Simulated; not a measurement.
# Reading EPR parameters

A crystal has the composition MCl2, where M is a 3d element. A calculation (PBE+U, spin-orbit coupling in second variation) gives:

* S: 1/2
* g: 2.0507, 2.0523, 2.1477
* moment in its sphere: 0.50 μB

Q: Name the magnetic ion and its oxidation state.

The crystal is CuCl2, space group C2/m. The spin sits on Cu, with 4 Cl at 2.26 Å round it. With the usual charges of the other elements M must be +2. High-spin ions of that charge with S = 1/2 are d9 and d1, Cu and Sc; the sign of the g shift picks Cu²⁺ d⁹. Low-spin ions are left aside. The shift is positive: in a shell more than half full the orbital moment adds to the spin.

Wall times in the study that this comes from, which may hold more runs than are used here (CuCl2, 3 atoms), all on 4 threads of Arm Neoverse V2, shared host:

| run | level | k-mesh | cutoff | runs | wall time |
| --- | --- | --- | --- | --- | --- |
| SCF, magnetic anisotropy and fields at the nuclei | PBE+U, spin-polarised | 6×6×3 | 420 eV | 6 | 22 to 24 s each |
| SCF, magnetic anisotropy and fields at the nuclei | PBE, spin-polarised | 6×6×3 | 420 eV | 1 | 21 s |
| SCF, magnetic anisotropy and fields at the nuclei | LDA, spin-polarised | 6×6×3 | 420 eV | 1 | 8.6 s |
| SCF, magnetic anisotropy and fields at the nuclei | r2SCAN, spin-polarised | 6×6×3 | 500 eV | 1 | 20 s |
| relaxation of atoms and fields at the nuclei | PBE+U, spin-polarised | 5×5×3 | 420 eV | 1 | 5.5 s |
| SCF, magnetic anisotropy and fields at the nuclei | PBE+U, spin-polarised | 4×4×2 | 420 eV | 1 | 19 s |
| SCF, magnetic anisotropy and fields at the nuclei | PBE+U, spin-polarised | 8×8×4 | 420 eV | 1 | 30 s |
| SCF, magnetic anisotropy and fields at the nuclei | PBE+U, spin-polarised | 6×6×3 | 750 eV | 1 | 29 s |
| SCF, magnetic anisotropy and fields at the nuclei | PBE+U, spin-polarised | 6×6×3 | 350 eV | 1 | 22 s |
| SCF, magnetic anisotropy and fields at the nuclei | PBEsol+U, spin-polarised | 6×6×3 | 420 eV | 1 | 22 s |
| SCF, magnetic anisotropy and fields at the nuclei | PBE+U, spin-polarised | 6×6×3 | 1350 eV | 1 | 34 s |
| SCF and fields at the nuclei | HSE06, spin-polarised | 4×4×2 | 420 eV | 1 | 21 s |
| SCF, magnetic anisotropy and fields at the nuclei (altered settings) | PBE+U, spin-polarised | 6×6×3 | 420 eV | 1 | 22 s |
| SCF, magnetic anisotropy and fields at the nuclei (altered settings) | PBE+U, spin-polarised | 1×1×1 | 420 eV | 1 | 17 s |

[Hosts, paths, dates, database ids (printed as entryN), source tags and the programs' standing remarks are cut or masked in the printed files.]
